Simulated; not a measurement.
# Bi_In (+1) in a 80-atom cell of In2O3 (R-3c), part 2 of 2

Wanted: the geometry of Bi_In at charge +1 in In2O3 (R-3c), and the states that it brings. We take a cell of 80 host atoms with 1 In taken out and 1 Bi put in.

Plane-wave PAW DFT, r2SCAN; relaxation and single points of a defect supercell at fixed charge in a uniform background.

So far: Starting point; Geometry, r2SCAN.

## Step 3: Levels and charges at this geometry

Level of this step: plane-wave PAW DFT, r2SCAN; single point of a charged defect supercell on the structure relaxed with r2SCAN; PAW set soft_1.

Defect states can disperse in a cell of this size, so the energy is taken again at a 2×2×2 shifted mesh, on the relaxed structure. This run also reports how far each state near the gap is spread, and the spin density at the nuclei.

The sampling is now a 2×2×2 shifted mesh.

qp1_M1.point/input.yaml reads:

```yaml
crystal:
  checkpoint: "../qp1_M1.relax.run"
  host: checkpoint
total_charge: 1
basis:
  ecutwfc: 500
  xc_grid: 2
hamiltonian:
  xc: r2scan
  pseudopotentials: { kind: paw, paw: { folder: soft_1 } }
kpoints:
  mp_grid: { grid: [2, 2, 2], shift: [0.5, 0.5, 0.5] }
magnetization:
  spin_polarized: true
  initial_magnetization: 1
  spin_locking: { lock_magnetization: hard }
scf:
  occupations: { method: fermi_dirac, width: 0.01 }
  max_iter: 60
output:
  forces: true
  eigenvalues: true
  charged_corrections:
    epsilon: [5.22, 5.22, 4.98]
    static_epsilon: [12.14, 12.14, 15.15]
    defect_position: [0.428533, 0.428533, 0.428533]
  eigenstates: { localisation: true }
  populations: true
  efg: {}
  band_densities: [{ bands: [v1, v1] }, { bands: [c1, c1] }]
  write_density: true
  write_potential: true
  volumetric_format: npy
checkpoint:
  read: "../qp1_M1.relax.run"
  write: "../qp1_M1.point.run"
  compress: false
  write_wavefunctions: false
  write_every: 100000
```

The run is started by

```sh
$ dft run input.yaml --threads 4 --pin off --max-ram 15073MiB --backend cpu --events-out ev --progress --plain --runs-dir out
```

Numbers of over 12 decimals in the logs are rounded to 6 here.

Output:

```text
[...]
Warning: the atoms were moved onto the symmetric positions of the space group found under crystal.symmetry.tolerance 1.0e-5 (fractional; [...]
[...]
Warning: checkpoint.read: the run can stay near the saved state's solution: 77 site(s) moved relative to the saved geometry (max |Δs| = 5.731e-6 fractional); [...]
crystal.checkpoint: the structure is that of <dir>, a `relax` run, at its step 5: its result, under r2scan at a charge of 1 e; 80 atoms read, 0 with a starting moment; crystal.structure_sha256 for this input is
In, Bi: output.efg is read without spin–orbit coupling, which moves field gradients at and beside such atoms by some per cent and up to a factor of two; PAW files take it under magnetization.noncollinear and magnetization.spin_orbit
[...]
Crystal: 80 atoms, lattice volume = 1020.616 Å³
Basis set: ecut = 500 eV, 25859 PW (Γ), exchange–correlation on 180×180×180 points (8 copies of the dense FFT grid, shifted against one another)
Bands: 433, of which v1, the nominal top of the filled ones, is band 353 counted from 1 (352 counted from 0)
Symmetry: 3 space group operations
[...]
k-points: 2 of 8 (time reversal used)
[...]
Starting moments: Σ|m| = 1 μB on 80 of 80 sites; this step starts from the density that it was given
[...]
SCF iter  10: F=-213703.004383 eV  HF=-213703.004383 eV  |F-HF|=8.44e-10  |Δ(HF+E_count)|=   2.86e-8  Δρ=8.50e-7 (↑8.42e-7 ↓8.50e-7)  dr2=1.78e-8  dr2_τ=3.30e-10  dr2_m=6.09e-10  M=1.000 μB ∫|m|=1.155 μB  ethr=1.42e-11  ⟨swp⟩=7.5  Hψ=9241  notcnv=0
SCF 1 converged in 10 iterations: F = -213703.004383 eV  dr2 = 1.78e-8
[...]
this state was not tested for a lower state beside it, because the mixer in use, unlike msr1, does not test its closes by its own steps (another_mixer; see scf.mixing.algorithm and scf.lower_state_search)
SCF converged after 10 iterations
Magnetization: 1.0000 μB (353.0000 up, 352.0000 down)
Absolute magnetization: 1.1498 μB (∫|ρ↑−ρ↓|, with the PAW one-centre terms)
[...]
Per-site moments (μB) at R_I (Å): [(-0.000249069, 0.868275), (0.106827, 0.898835), (0.000165316, 0.878466), [... 77 left out ...]
Free energy (F): -213703.004383 eV
[...]
Internal energy: -213703.004383 eV  (E = F + TS)
E sigma→0 (E₀):  -213703.004383 eV
Fermi energy:    10.064314 (↑ 10.574018, ↓ 9.381961) eV
[...]
--- Forces (eV/Å), atoms counted from 1 ---
  atom   1  In     0.00000000     0.00000000     0.08040549
  atom   2  Bi    -0.00000000     0.00000000     0.07471105
  [... 13 atoms left out ...]
  atom  16  O      0.03376110    -0.07113214    -0.11105906
  [... 2 atoms left out ...]
  atom  19  O     -0.15118737    -0.19108661     0.08880412
  [... 7 atoms left out ...]
  atom  27  O     -0.07848279     0.00632810    -0.11105906
  atom  28  O     -0.08989218     0.22647541     0.08880412
  [... 5 atoms left out ...]
  atom  34  In     0.07047606     0.03989012     0.01189239
  [... 10 atoms left out ...]
  atom  45  O      0.04472169     0.06480404    -0.11105906
  [... 4 atoms left out ...]
  atom  50  O      0.24107954    -0.03538879     0.08880412
  [... 13 atoms left out ...]
  atom  64  In    -0.00069218    -0.08097912     0.01189239
  [... 16 atoms left out ...]
  max |Σ_I F_I| component: 9.25e-4 eV/Å
--- PAW observables at the nuclei: V_zz in 10²¹ V/m², potentials from the cell's mean, atoms counted from 1 ---
  atom   1  In V_zz =    +8.073509   η = 0.0000   by run symmetry: allowed
            electrostatic potential = -7942.359353 V   contact ρ = 1198057.045491 e/Å³   contact ρ_s (e/Å³): all electrons +0.012158, valence +0.015185
  atom   2  Bi V_zz =    +8.591791   η = 0.0000   by run symmetry: allowed
[...]
atom  16  O  V_zz =    -4.245165   η = 0.5055   by run symmetry: allowed
[...]
atom  19  O  V_zz =    -5.425656   η = 0.9920   by run symmetry: allowed
[...]
atom  27  O  V_zz =    -4.245165   η = 0.5055   by run symmetry: allowed
[...]
atom  28  O  V_zz =    -5.425656   η = 0.9920   by run symmetry: allowed
[...]
atom  34  In V_zz =    +4.784418   η = 0.8525   by run symmetry: allowed
[...]
atom  45  O  V_zz =    -4.245165   η = 0.5055   by run symmetry: allowed
[...]
atom  50  O  V_zz =    -5.425656   η = 0.9920   by run symmetry: allowed
[...]
atom  64  In V_zz =    +4.784418   η = 0.8525   by run symmetry: allowed
[...]
F Makov-Payne    = n/a  (the rows are of the electrons' constant alone; dft place-levels tells what screens the charge)
[...]
--- Band table (eV) ---
[...]
[... further k-points left out ...]
--- Löwdin populations: 80 sites ---
  site symbol       q [e]    m [muB]
     0     In     11.7478    -0.0022
     1     Bi     13.1391     0.1702
  [... 13 atoms left out ...]
    15      O      6.7771     0.0748
  [... 2 atoms left out ...]
    18      O      6.7651     0.1604
  [... 7 atoms left out ...]
    26      O      6.7771     0.0748
    27      O      6.7651     0.1604
  [... 5 atoms left out ...]
    33     In     11.7455    -0.0027
  [... 10 atoms left out ...]
    44      O      6.7771     0.0748
  [... 4 atoms left out ...]
    49      O      6.7651     0.1604
  [... 13 atoms left out ...]
    63     In     11.7455    -0.0027
  [... 16 atoms left out ...]
  spilling = 0.003717 (of n_electrons = 705.000000)
--- Band densities, each state counted as filled ---
  window                                       electrons  max residual (eV)  cut levels
  bands: [v1, v1]                    1.000000 + 1.000000             4.2e-4           0
  bands: [c1, c1]                    1.000000 + 1.000000             2.9e-4           0
```

It took 4.9 min on 4 threads of Arm Neoverse V2, shared host; peak memory 9.6 GiB; 19 min of CPU time.

Under r2SCAN at a 2×2×2 shifted mesh the largest force component on this structure is 0.24 eV/Å, so it isn't at rest in these settings.

From eigenstates.tsv, first k-point; energies on the run's zero. The participation number counts the atoms that a state is spread over, of 80; bands count from 0.

```
spin  band  energy (eV)  occupation  participation  largest share on  share
down   346        8.497        1.00           44.5               O17   0.04
down   347        8.516        1.00           43.9               O20   0.04
down   348        8.541        1.00           46.6               O37   0.04
down   349        8.542        1.00           50.4               O17   0.03
down   350        8.556        1.00           45.1               O39   0.04
down   351        8.568        1.00           38.8               O20   0.04
down   352       10.180        0.00           18.5               Bi2   0.13
down   353       11.368        0.00           39.5               Bi2   0.08
down   354       12.763        0.00           78.2              In32   0.02
down   355       13.934        0.00           72.4              In34   0.02
down   356       13.934        0.00           71.1               O16   0.02
  up   347        8.507        1.00           41.1               O20   0.05
  up   348        8.531        1.00           47.2               O17   0.03
  up   349        8.532        1.00           44.5               O37   0.04
  up   350        8.548        1.00           45.1               O39   0.04
  up   351        8.562        1.00           38.5               O38   0.04
  up   352        9.734        1.00           12.2               Bi2   0.17
  up   353       11.199        0.00           65.1               Bi2   0.04
  up   354       12.736        0.00           78.5              In32   0.02
  up   355       13.909        0.00           69.2               Bi2   0.02
  up   356       13.910        0.00           71.4              In34   0.02
  up   357       14.012        0.00           55.0               In1   0.05
```

Under r2SCAN at the first k-point of a 2×2×2 shifted mesh, the highest filled state is spin up, spread over 12 of 80 atoms, and the lowest empty one, 0.45 eV above it, is spin down, spread over 18 of 80 atoms.

Valence electrons by atom (Löwdin), nearest atoms first, with the excess over far atoms of the same element, which can also hold differences between inequivalent host sites (the log counts sites from 0):

```
atom  distance from the centre (Å)  electrons  excess
 Bi2                          0.01     13.139       -
 O28                          2.18      6.765  -0.015
 O19                          2.18      6.765  -0.015
 O50                          2.18      6.765  -0.015
 O27                          2.26      6.777  -0.003
 O45                          2.26      6.777  -0.003
 O16                          2.27      6.777  -0.003
 In1                          3.20     11.748   0.016
```

The largest moments in the atoms' spheres: O19 0.15, O50 0.15, O28 0.15, Bi2 0.11, O45 0.07, O16 0.07 μB.

Contact couplings A = (2/3) μ0 ge μB gN μN ρs / (2S h), for each element's most abundant magnetic isotope:

```
atom  isotope  distance from the centre (Å)  contact spin density (e/Å³)  A (MHz)
 Bi2    209Bi                          0.01                          228  24738.9
 O19      17O                          2.18                        0.787    -70.7
 O28      17O                          2.18                        0.787    -70.7
 O50      17O                          2.18                        0.787    -70.7
 O16      17O                          2.27                        0.379    -34.1
 O27      17O                          2.26                        0.379    -34.1
 O45      17O                          2.26                        0.379    -34.1
In13    115In                          4.01                        0.202     29.5
In23    115In                          4.01                        0.202     29.5
In43    115In                          4.01                        0.202     29.5
```

Spin density in the ac plane at fractional y = 0.429, through the centre, with atoms of Bi and O and In within 0.45 Å of it.

Ten even steps from '0' (-5.44 × 1e-2 e/Å³) to '9' (9.74 × 1e-2 e/Å³), each cell a mean:
```
333333333333333333333333333333333
333333333333333333333333333333333
333333333333333333333333333333333
333333333333333333333333333333333
333333333333333333333333333333333
333333443333333333333333333333333
333333444333333333333333333333333
333333345433333333333333333333333
333333334895333333333333333333333
333333333596333333333333333333333
333333333333333333333333333333333
333333333344456543333333333333333
333333333345534664333333333333333
333333333334420265333333333333333
333333333333443366433333333333333
333333333333344566433333333333333
333333333333333334333333333333333
333333333333333444333333333333333
333333333333333355433333333333333
333333333333333344333333333333333
333333333333333334333333333333333
333333333333333333333333333333333
333333333333333333333333333333333
333333333333333333333333333333333
```
Columns run along a (11.6 Å), rows up along c (11.6 Å). Atoms in or near the plane, at fractional coordinates: Bi at (0.43, 0.43), O at (0.27, 0.12), In at (0.43, 0.93), O at (0.27, 0.63), In at (0.93, 0.43), O at (0.77, 0.13), In at (0.93, 0.93), O at (0.77, 0.63).

Valence density in the ac plane at fractional y = 0.429, through the centre, with atoms of Bi and O and In within 0.45 Å of it. It is the smooth field of the valence electrons, not physical close to the nuclei.

Values in units of 1e0 e/Å³, 13 rows by 16 columns, each cell a mean:
```
0.3 0.1 0.1 0.3 0.3 0.8 6.0 4.2 0.3 0.1 0.1 0.3 0.3 0.9 6.0 4.3
0.8 0.1 0.1 0.3 0.5 0.3 1.9 4.2 0.9 0.1 0.1 0.3 0.5 0.3 1.9 4.1
0.3 0.1 0.1 0.2 0.4 0.2 0.2 0.5 0.3 0.1 0.1 0.2 0.4 0.3 0.2 0.5
1.8 0.3 0.1 0.5 0.8 0.3 0.2 1.2 1.7 0.3 0.1 0.4 0.7 0.3 0.2 1.2
0.9 0.5 0.1 0.6 2.7 1.2 0.1 0.3 0.9 0.5 0.1 0.5 2.5 1.3 0.1 0.2
0.1 0.1 0.1 0.1 0.5 0.8 0.3 0.1 0.1 0.1 0.1 0.1 0.5 0.8 0.3 0.1
0.1 0.0 0.1 0.2 0.2 1.0 3.3 1.4 0.1 0.0 0.1 0.2 0.2 0.8 3.3 1.2
0.6 0.1 0.1 0.4 0.5 0.6 4.6 5.5 1.0 0.1 0.1 0.3 0.5 0.5 5.1 6.1
0.4 0.1 0.1 0.2 0.4 0.2 0.5 1.5 0.7 0.1 0.1 0.2 0.4 0.2 0.4 1.3
0.8 0.1 0.1 0.2 0.4 0.2 0.2 1.1 0.8 0.1 0.1 0.2 0.4 0.3 0.2 1.0
1.9 0.5 0.1 0.5 1.7 0.6 0.1 0.9 2.0 0.5 0.1 0.6 1.8 0.6 0.1 0.7
0.2 0.3 0.1 0.2 1.4 1.4 0.2 0.1 0.2 0.3 0.1 0.2 1.5 1.3 0.2 0.1
0.0 0.0 0.1 0.1 0.1 0.5 0.7 0.2 0.0 0.0 0.1 0.1 0.1 0.5 0.8 0.2
```
Columns run along a (11.6 Å), rows up along c (11.6 Å). Atoms in or near the plane, at fractional coordinates: Bi at (0.43, 0.43), O at (0.27, 0.12), In at (0.43, 0.93), O at (0.27, 0.63), In at (0.93, 0.43), O at (0.77, 0.13), In at (0.93, 0.93), O at (0.77, 0.63).

Electrostatic potential energy in the ac plane at fractional y = 0.429, through the centre, with atoms of Bi and O and In within 0.45 Å of it. With pseudopotentials it is smooth inside the atoms' cores, unlike the true potential.

Values in eV, 13 rows by 16 columns, each cell a mean:
```
  5  14  15  14  12  -5 -25 -20   5  14  15  14  12  -5 -25 -20
 -6  12  13  10   9   9 -10 -22  -7  12  13  10   9   9 -10 -22
  8  12  13   8   1   7  11   7   8  12  13   8   0   7  12   7
 -7  12  14  11   3   7  12   1  -6  12  14  12   4   6  12   1
  6   9  12  10 -16   0  14  14   5   9  11  11 -14   0  14  14
 14  13  11  12   9   4   8  13  14  13  11  12  10   5  10  13
 12  15  14  13  10 -12 -23 -10  10  14  14  14  12  -6 -19  -6
 -2  13  14  12  11  -1 -24 -26  -8  12  14  13  11   2 -22 -25
  0  12  12   8   6  10   2 -12  -6  10  12   8   4   9   5  -7
  5  13  14  10   2   5  12   2   4  12  14  11   1   3  11   4
 -8   9  13  11  -6   6  13   6 -10  10  13  11  -6   7  12   8
 14  11  10  12  -1  -2  14  15  14  11  10  12  -1   0  13  15
 14  14  13  13  12   2  -2   9  14  14  12  13  12   2  -3   8
```
Columns run along a (11.6 Å; values clipped at the 3rd and 97th percentile), rows up along c (11.6 Å). Atoms in or near the plane, at fractional coordinates: Bi at (0.43, 0.43), O at (0.27, 0.12), In at (0.43, 0.93), O at (0.27, 0.63), In at (0.93, 0.43), O at (0.77, 0.13), In at (0.93, 0.93), O at (0.77, 0.63).

From the caveats of place-levels on the r2SCAN run of this state at a 2×2×2 shifted mesh, each cut to its opening words:

- charge +1 (1 μB): it parts from the run at its places by a charge that spreads by about 1.7 Å along one vector (1.6 Å or more is wide), by the spins about the atoms, where the [...]
- charge +1 (1 μB): flagged: stability check not made

## Step 4: What came out

```
charge                                                                 : +1
total moment                                                           : 1.00 μB, locked in the input
energy gained in the first finished relaxation of this state as set up : 1.45 eV, from the randomly displaced start
largest displacement from the ideal sites                              : 0.08 Å
neighbours of Bi2                                                      : O 2.18, O 2.18, O 2.18, O 2.27, O 2.27, O 2.27 Å
correction by place-levels, image charge and alignment (r2SCAN)        : 0.27 eV
move of Bi2 off its site                                               : 0.01 Å
highest filled state at the first k-point                              : spin up, spread over 12 of 80 atoms
lowest empty state at the first k-point                                : 0.45 eV above it, spin down, spread over 18 of 80 atoms
largest moment in an atom's sphere                                     : 0.15 μB on O19; 2 others come within a tenth of that
```

At charge +1 the cell relaxes by 1.45 eV from its start (a figure that depends in part on that start) in its first finished relaxation; after the last one (r2SCAN) atoms stand up to 0.08 Å from the ideal sites; at the first k-point the highest filled state is spread over 12 of 80 atoms and the lowest empty one lies 0.45 eV above it. place-levels (r2SCAN) holds charge +1 at 1 μB, and puts (+1/0) at 1.28 eV above the valence top, with a gap of 1.80 eV. The energy fell by 1.452 eV from the randomly displaced start; against the sites as typed, In1 ends farthest off, by 0.08 Å, once the mean shift is taken out. Against a neutral run at the same places, place-levels reads the difference in charge as wide (1.69 Å where it is widest against the cell, wide from 1.57 Å); the carrier so read can be that of either run. What this leaves open: r2SCAN makes the gap too small and tends to spread out bound carriers; spin–orbit coupling, which can matter with heavy atoms, is left out; force components of up to 0.24 eV/Å remain in a run at the final settings.

[Logs are printed without paths, hosts, clocks, repeated set-up lines and the standing remarks that a program may print on its own settings, such as how far it seeks lower states.]

[Hosts, paths, dates, database ids (printed as entryN), source tags and the programs' standing remarks are cut or masked in the printed files.]

[A defect's name tells the site on which it was built; relaxed atoms can leave that site.]

[For some hosts the program warned that the k-mesh of the response run may be too coarse for force constants and the static dielectric constant; such warnings are not shown here.]
